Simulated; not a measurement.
# Cl_O in SrO (Fm-3m), charge 0, part 2 of 2

One charge state (0) of a substitutional impurity in SrO (Fm-3m), run in a cell of 54 host atoms with 1 O taken out and 1 Cl put in.

Plane-wave PAW DFT, r2SCAN; relaxation and single points of a defect supercell.

So far: Set-up; Relaxing the atoms, r2SCAN.

### Step 2. Relaxing the atoms, r2SCAN (continued)

Level of this step: plane-wave PAW DFT, r2SCAN; relaxation of all atoms of a defect supercell; PAW set soft_1.

Relaxation path:

```
step  energy less that of the first step (eV)  largest force component (eV/Å)
   1                                   0.0000                          3.8797
   2                                  -1.9005                          0.6885
   3                                  -2.0818                          0.2005
   4                                  -2.1331                          0.1378
   5                                  -2.1360                          0.0532
   6                                  -2.1367                          0.0303
   7                                  -2.1375                          0.0042
   8                                  -2.1376                          0.0045
   9                                  -1.9297                          0.4640
  10                                  -2.1377                          0.0066
  11                                  -2.1377                          0.0088
  12                                  -2.1378                          0.0107
  13                                  -2.1379                          0.0123
  14                                  -2.1381                          0.0135
  15                                  -2.1382                          0.0144
  16                                  -2.1383                          0.0156
  17                                  -1.5982                          0.6721
  18                                  -2.1386                          0.0148
  19                                  -2.1308                          0.0769
  20                                  -2.1390                          0.0080
  21                                  -2.1390                          0.0115
```

Relaxation steps 9, 17, 19 were tried and not accepted.

The atoms that moved most (Å, from the sites as typed, ahead of the random displacement, the mean shift of all atoms taken out):

```
atom      dx      dy      dz  length
Sr43  -0.209   0.008  -0.003   0.210
Sr33   0.209   0.002  -0.007   0.210
Sr45  -0.008   0.209   0.004   0.209
Sr31  -0.002  -0.209   0.007   0.209
Sr27   0.007  -0.003  -0.208   0.208
Sr49   0.003  -0.007   0.208   0.208
 O24   0.036  -0.008   0.006   0.037
  O8  -0.036  -0.006   0.008   0.037
```

The largest force component ends at 0.0115 eV/Å, within the tolerance of 0.02 eV/Å. The energy fell by 2.14 eV, counted from the randomly displaced start.

Neighbours of Cl52 at the end:

```
atom  distance (Å)
Sr27         2.788
Sr49         2.788
Sr45         2.789
Sr31         2.789
Sr43         2.790
Sr33         2.790
 O36         3.640
 O46         3.640
 O38         3.640
 O54         3.641
 O50         3.641
 O10         3.641
 O40         3.641
 O34         3.641
 O16         3.641
 O48         3.644
```

### Step 3. Levels and charges at this geometry

The relaxed structure is kept and the sampling changed to a 2×2×2 shifted mesh. This run also reports how far each state near the gap is spread, and the spin density at the nuclei.

The sampling is now a 2×2×2 shifted mesh.

File q0_M1.point/input.yaml:

```yaml
crystal:
  checkpoint: "../q0_M1.relax.run"
  host: checkpoint
basis:
  ecutwfc: 500
  xc_grid: 2
hamiltonian:
  xc: r2scan
  pseudopotentials: { kind: paw, paw: { folder: soft_1 } }
kpoints:
  mp_grid: { grid: [2, 2, 2], shift: [0.5, 0.5, 0.5] }
magnetization:
  spin_polarized: true
  initial_magnetization: 1
  spin_locking: { lock_magnetization: hard }
scf:
  occupations: { method: fermi_dirac, width: 0.01 }
  max_iter: 60
output:
  forces: true
  eigenvalues: true
  charged_corrections:
    epsilon: 3.86
    static_epsilon: 21.43
    defect_position: [0.666667, 0.666667, 0.333333]
  eigenstates: { localisation: true }
  populations: true
  efg: {}
checkpoint:
  read: "../q0_M1.relax.run"
  write: "../q0_M1.point.run"
  compress: false
  write_wavefunctions: false
  write_every: 100000
```

On the command line:

```bash
dft run input.yaml --threads 4 --pin off --max-ram 15073MiB --backend cpu --events-out ev --progress --plain --runs-dir out
```

Numbers of over 12 decimals in the logs are rounded to 6 here.

The program printed:

```text
[...]
crystal.checkpoint: the structure is that of <dir>, a `relax` run, at its step 21: its result, under r2scan at a charge of 0 e; 54 atoms read, 0 with a starting moment; crystal.structure_sha256 for this input is
Sr: output.efg is read without spin–orbit coupling, which moves field gradients at and beside such atoms by some per cent and up to a factor of two; PAW files take it under magnetization.noncollinear and magnetization.spin_orbit
[...]
Crystal: 54 atoms, lattice volume = 927.516 Å³
Basis set: ecut = 500 eV, 23505 PW (Γ), exchange–correlation on 160×160×160 points (8 copies of the dense FFT grid, shifted against one another)
Bands: 271, of which v1, the nominal top of the filled ones, is band 217 counted from 1 (216 counted from 0)
Symmetry: 1 space group operations
[...]
k-points: 4 of 8 (time reversal used)
[...]
Stability of the state it starts from, as read at its close in the collinear treatment: not read, because the mixer in use, unlike msr1, does not test its closes by its own steps (another_mixer); its run was given moments
Starting moments: Σ|m| = 1 μB on 54 of 54 sites; this step starts from the density that it was given
[...]
SCF iter  10: F=-111944.899080 eV  HF=-111944.899080 eV  |F-HF|=2.44e-9  |Δ(HF+E_count)|=   2.97e-8  Δρ=6.83e-7 (↑6.75e-7 ↓6.83e-7)  dr2=7.34e-9  dr2_τ=2.30e-10  dr2_m=3.70e-11  M=1.000 μB ∫|m|=1.134 μB  ethr=9.34e-12  ⟨swp⟩=4.0  Hψ=6271  notcnv=0
SCF 1 converged in 10 iterations: F = -111944.899080 eV  dr2 = 7.34e-9
[...]
this state was not tested for a lower state beside it, because the mixer in use, unlike msr1, does not test its closes by its own steps (another_mixer; see scf.mixing.algorithm and scf.lower_state_search)
SCF converged after 10 iterations
Magnetization: 1.0000 μB (217.0000 up, 216.0000 down)
Absolute magnetization: 1.1281 μB (∫|ρ↑−ρ↓|, with the PAW one-centre terms)
[...]
Per-site moments (μB) at R_I (Å): [(0.00957558, 1.061502), (-0.0012644, 0.992926), (0.00958833, 1.061593), [... 51 left out ...]
Free energy (F): -111944.899080 eV
[...]
Internal energy: -111944.897007 eV  (E = F + TS)
E sigma→0 (E₀):  -111944.898044 eV
Entropy (-TS):   -0.002073 eV (-0.038 meV/atom)
Fermi energy:    11.703991 (↑ 11.798755, ↓ 9.603971) eV
[...]
--- Forces (eV/Å), atoms counted from 1 ---
  atom   1  Sr    -0.06394443     0.03233645     0.02164312
  atom   2  O      0.04229398    -0.03526913    -0.01650530
  [... 7 atoms left out ...]
  atom  10  O     -0.00242660     0.00164983     0.00316708
  [... 16 atoms left out ...]
  atom  27  Sr    -0.06449283     0.03897805     0.02561110
  [... 3 atoms left out ...]
  atom  31  Sr     0.02964893     0.03238894    -0.06115877
  [... 1 atom left out ...]
  atom  33  Sr    -0.03913942    -0.02813375     0.06406337
  [... 2 atoms left out ...]
  atom  36  O      0.00766484    -0.00728415    -0.00580928
  [... 6 atoms left out ...]
  atom  43  Sr     0.03900256    -0.07042330     0.03525004
  [... 1 atom left out ...]
  atom  45  Sr     0.07139030    -0.03323036    -0.03951564
  atom  46  O     -0.04559397     0.02931616     0.02247166
  [... 2 atoms left out ...]
  atom  49  Sr    -0.03487492     0.05925178    -0.02543327
  [... 2 atoms left out ...]
  atom  52  Cl     0.00044880    -0.00039175     0.00042903
  [... 2 atoms left out ...]
  max |Σ_I F_I| component: 1.88e-3 eV/Å
--- PAW observables at the nuclei: V_zz in 10²¹ V/m², potentials from the cell's mean, atoms counted from 1 ---
  [... 18 lines on atoms farther from the defect left out ...]
  atom  10  O  V_zz =    -0.224592   η = 0.4410   by run symmetry: allowed
            electrostatic potential = -626.048180 V   contact ρ = 2155.769810 e/Å³   contact ρ_s (e/Å³): all electrons -0.008350, valence -0.013534
  [... 32 lines on atoms farther from the defect left out ...]
  atom  27  Sr V_zz =    +0.320798   η = 0.7217   by run symmetry: allowed
[...]
atom  31  Sr V_zz =    +0.324834   η = 0.6120   by run symmetry: allowed
[...]
atom  33  Sr V_zz =    +0.319159   η = 0.6806   by run symmetry: allowed
[...]
atom  36  O  V_zz =    -0.234643   η = 0.4383   by run symmetry: allowed
[...]
atom  43  Sr V_zz =    +0.314197   η = 0.6492   by run symmetry: allowed
[...]
atom  45  Sr V_zz =    +0.316306   η = 0.6879   by run symmetry: allowed
[...]
atom  46  O  V_zz =    -0.284433   η = 0.5026   by run symmetry: allowed
[...]
atom  49  Sr V_zz =    +0.325850   η = 0.6467   by run symmetry: allowed
[...]
atom  52  Cl V_zz =    -0.051464   η = 0.5908   by run symmetry: allowed
[...]
--- Band table (eV; the first three rows and the last of 8) ---
[...]
[... further k-points left out ...]
--- Löwdin populations: 54 sites ---
  site symbol       q [e]    m [muB]
     0     Sr      8.3300     0.0009
     1      O      7.3797    -0.0020
  [... 7 atoms left out ...]
     9      O      7.3740    -0.0021
  [... 16 atoms left out ...]
    26     Sr      8.3251     0.0010
  [... 3 atoms left out ...]
    30     Sr      8.3251     0.0010
  [... 1 atom left out ...]
    32     Sr      8.3251     0.0010
  [... 2 atoms left out ...]
    35      O      7.3739    -0.0021
  [... 6 atoms left out ...]
    42     Sr      8.3251     0.0010
  [... 1 atom left out ...]
    44     Sr      8.3251     0.0010
    45      O      7.3722    -0.0018
  [... 2 atoms left out ...]
    48     Sr      8.3251     0.0010
  [... 2 atoms left out ...]
    51     Cl      7.6750    -0.0013
  [... 2 atoms left out ...]
  spilling = 0.020101 (of n_electrons = 433.000000)
```

It took 6.1 min on 4 threads of Arm Neoverse V1, shared host; peak memory 6.4 GiB; 22 min of CPU time.

In the SCF lines HF is the Harris–Foulkes energy and dr2 the Hartree energy of the density residual, in eV; the loop may stop once dr2 is under the threshold and the program's other checks hold. Hψ counts applications of the Hamiltonian.

Under r2SCAN at a 2×2×2 shifted mesh the largest force component on this structure is 0.07 eV/Å.

From eigenstates.tsv, first k-point; energies on the run's zero. The participation number counts the atoms that a state is spread over, of 54; bands count from 0.

```
spin  band  energy (eV)  occupation  participation  largest share on  share
down   210        7.489        1.00           20.8               O18   0.07
down   211        7.504        1.00           19.1               O32   0.08
down   212        7.508        1.00           20.6               O26   0.10
down   213        7.511        1.00           20.4                O6   0.10
down   214        7.584        1.00           20.2               O32   0.07
down   215        7.585        1.00           20.2               O26   0.07
down   216       11.833        0.00           48.5              Cl52   0.03
down   217       11.858        0.00           48.8              Cl52   0.03
down   218       11.920        0.00           46.6              Cl52   0.04
down   219       12.301        0.00           47.9              Cl52   0.03
down   220       12.317        0.00           48.1              Cl52   0.03
  up   211        7.504        1.00           19.1               O32   0.08
  up   212        7.508        1.00           20.6               O26   0.10
  up   213        7.511        1.00           20.5                O6   0.10
  up   214        7.585        1.00           20.2               O32   0.07
  up   215        7.586        1.00           20.2               O26   0.07
  up   216       11.781        0.85           48.4              Cl52   0.03
  up   217       11.816        0.14           48.7              Cl52   0.03
  up   218       11.880        0.00           46.4              Cl52   0.04
  up   219       12.250        0.00           47.9              Cl52   0.03
  up   220       12.277        0.00           48.1              Cl52   0.03
  up   221       12.463        0.00           47.5               Sr7   0.03
```

Löwdin populations of the atoms near the centre, and their excess over far atoms of the same element, which can also hold differences between inequivalent host sites (the log counts sites from 0):

```
atom  distance from the centre (Å)  electrons  excess
Cl52                          0.00      7.675       -
Sr27                          2.78      8.325  -0.005
Sr45                          2.79      8.325  -0.004
Sr43                          2.79      8.325  -0.004
Sr31                          2.79      8.325  -0.004
Sr49                          2.79      8.325  -0.005
Sr33                          2.79      8.325  -0.004
 O46                          3.64      7.372  -0.003
```

The atoms' spheres hold 0.23 of the 1 μB, none over 0.02 μB.

Isotropic hyperfine couplings from the contact spin densities (Fermi contact term with core polarisation, no dipolar part), the largest:

```
atom  isotope  distance from the centre (Å)  contact spin density (e/Å³)  A (MHz)
Cl52     35Cl                          0.00                      -0.0680     -4.4
Sr31     87Sr                          2.79                      -0.0859      2.5
Sr45     87Sr                          2.79                      -0.0858      2.5
Sr33     87Sr                          2.79                      -0.0858      2.5
Sr49     87Sr                          2.79                      -0.0858      2.5
Sr27     87Sr                          2.78                      -0.0857      2.5
Sr43     87Sr                          2.79                      -0.0857      2.5
 Sr9     87Sr                          5.76                      -0.0763      2.2
Sr35     87Sr                          5.77                      -0.0761      2.2
Sr37     87Sr                          5.76                      -0.0761      2.2
```

From the caveats of place-levels on the r2SCAN run of this state at a 2×2×2 shifted mesh, each cut to its opening words:

- charge 0 (1 μB): a band-filling correction moves a carrier to the host's band edge, which changes its energy by -0.047 eV
- charge 0 (1 μB): its alignment with the host at atomic sites is doubtful: the cell is too small to show whether the defect's potential has decayed: take a larger one
- charge 0 (1 μB): its moments are held at its close (magnetization.spin_locking), by a field of 0.086 eV a Bohr magneton, and its energy and levels are of the state that this [...]
- charge 0 (1 μB): flagged: stability check not made

### Step 4. Summary of results

```yaml
charge: 0
total_moment: 1.00 μB, locked in the input
energy_gained_in_the_first_finished_relaxation_of_this_state_as_set_up: 2.14 eV, from the randomly displaced start
largest_displacement_from_the_ideal_sites: 0.21 Å
neighbours_of_cl52: Sr 2.79, Sr 2.79, Sr 2.79, Sr 2.79, Sr 2.79, Sr 2.79 Å
move_of_cl52_off_its_site: 0.00 Å
states_at_the_filling_edge: filled in part
```

At charge 0 the cell relaxes by 2.14 eV from its start (a figure that depends in part on that start) in its first finished relaxation; after the last one (r2SCAN) atoms stand up to 0.21 Å from the ideal sites. place-levels (r2SCAN) holds charge 0 at 1 μB, and puts (+1/0) at 3.84 eV (with band filling) and (0/−1) at 3.86 eV (with band filling) above the valence top, with a gap of 3.80 eV. The energy fell by 2.139 eV from the randomly displaced start; against the sites as typed, Sr43 ends farthest off, by 0.21 Å, once the mean shift is taken out. Under r2SCAN at a 2×2×2 shifted mesh, some levels at the filling edge are filled in part, under a smearing of 0.01 eV. Under r2SCAN at a 2×2×2 shifted mesh, the place-levels run that reads this state adds a band-filling term of -0.05 eV, which it does where it finds carriers beyond a band edge of the host. Under r2SCAN the spin or a carrier reads as spread out; as far as it is, those hyperfine couplings shrink as the cell grows and aren't those of a centre alone. Keep in mind: r2SCAN makes the gap too small and tends to spread out bound carriers.

[Logs are printed without paths, hosts, clocks, repeated set-up lines and the standing remarks that a program may print on its own settings, such as how far it seeks lower states.]

[Hosts, paths, dates, database ids (printed as entryN), source tags and the programs' standing remarks are cut or masked in the printed files.]

[A defect's name tells the site on which it was built; relaxed atoms can leave that site.]

[For some hosts the program warned that the k-mesh of the response run may be too coarse for force constants and the static dielectric constant; such warnings are not shown here.]
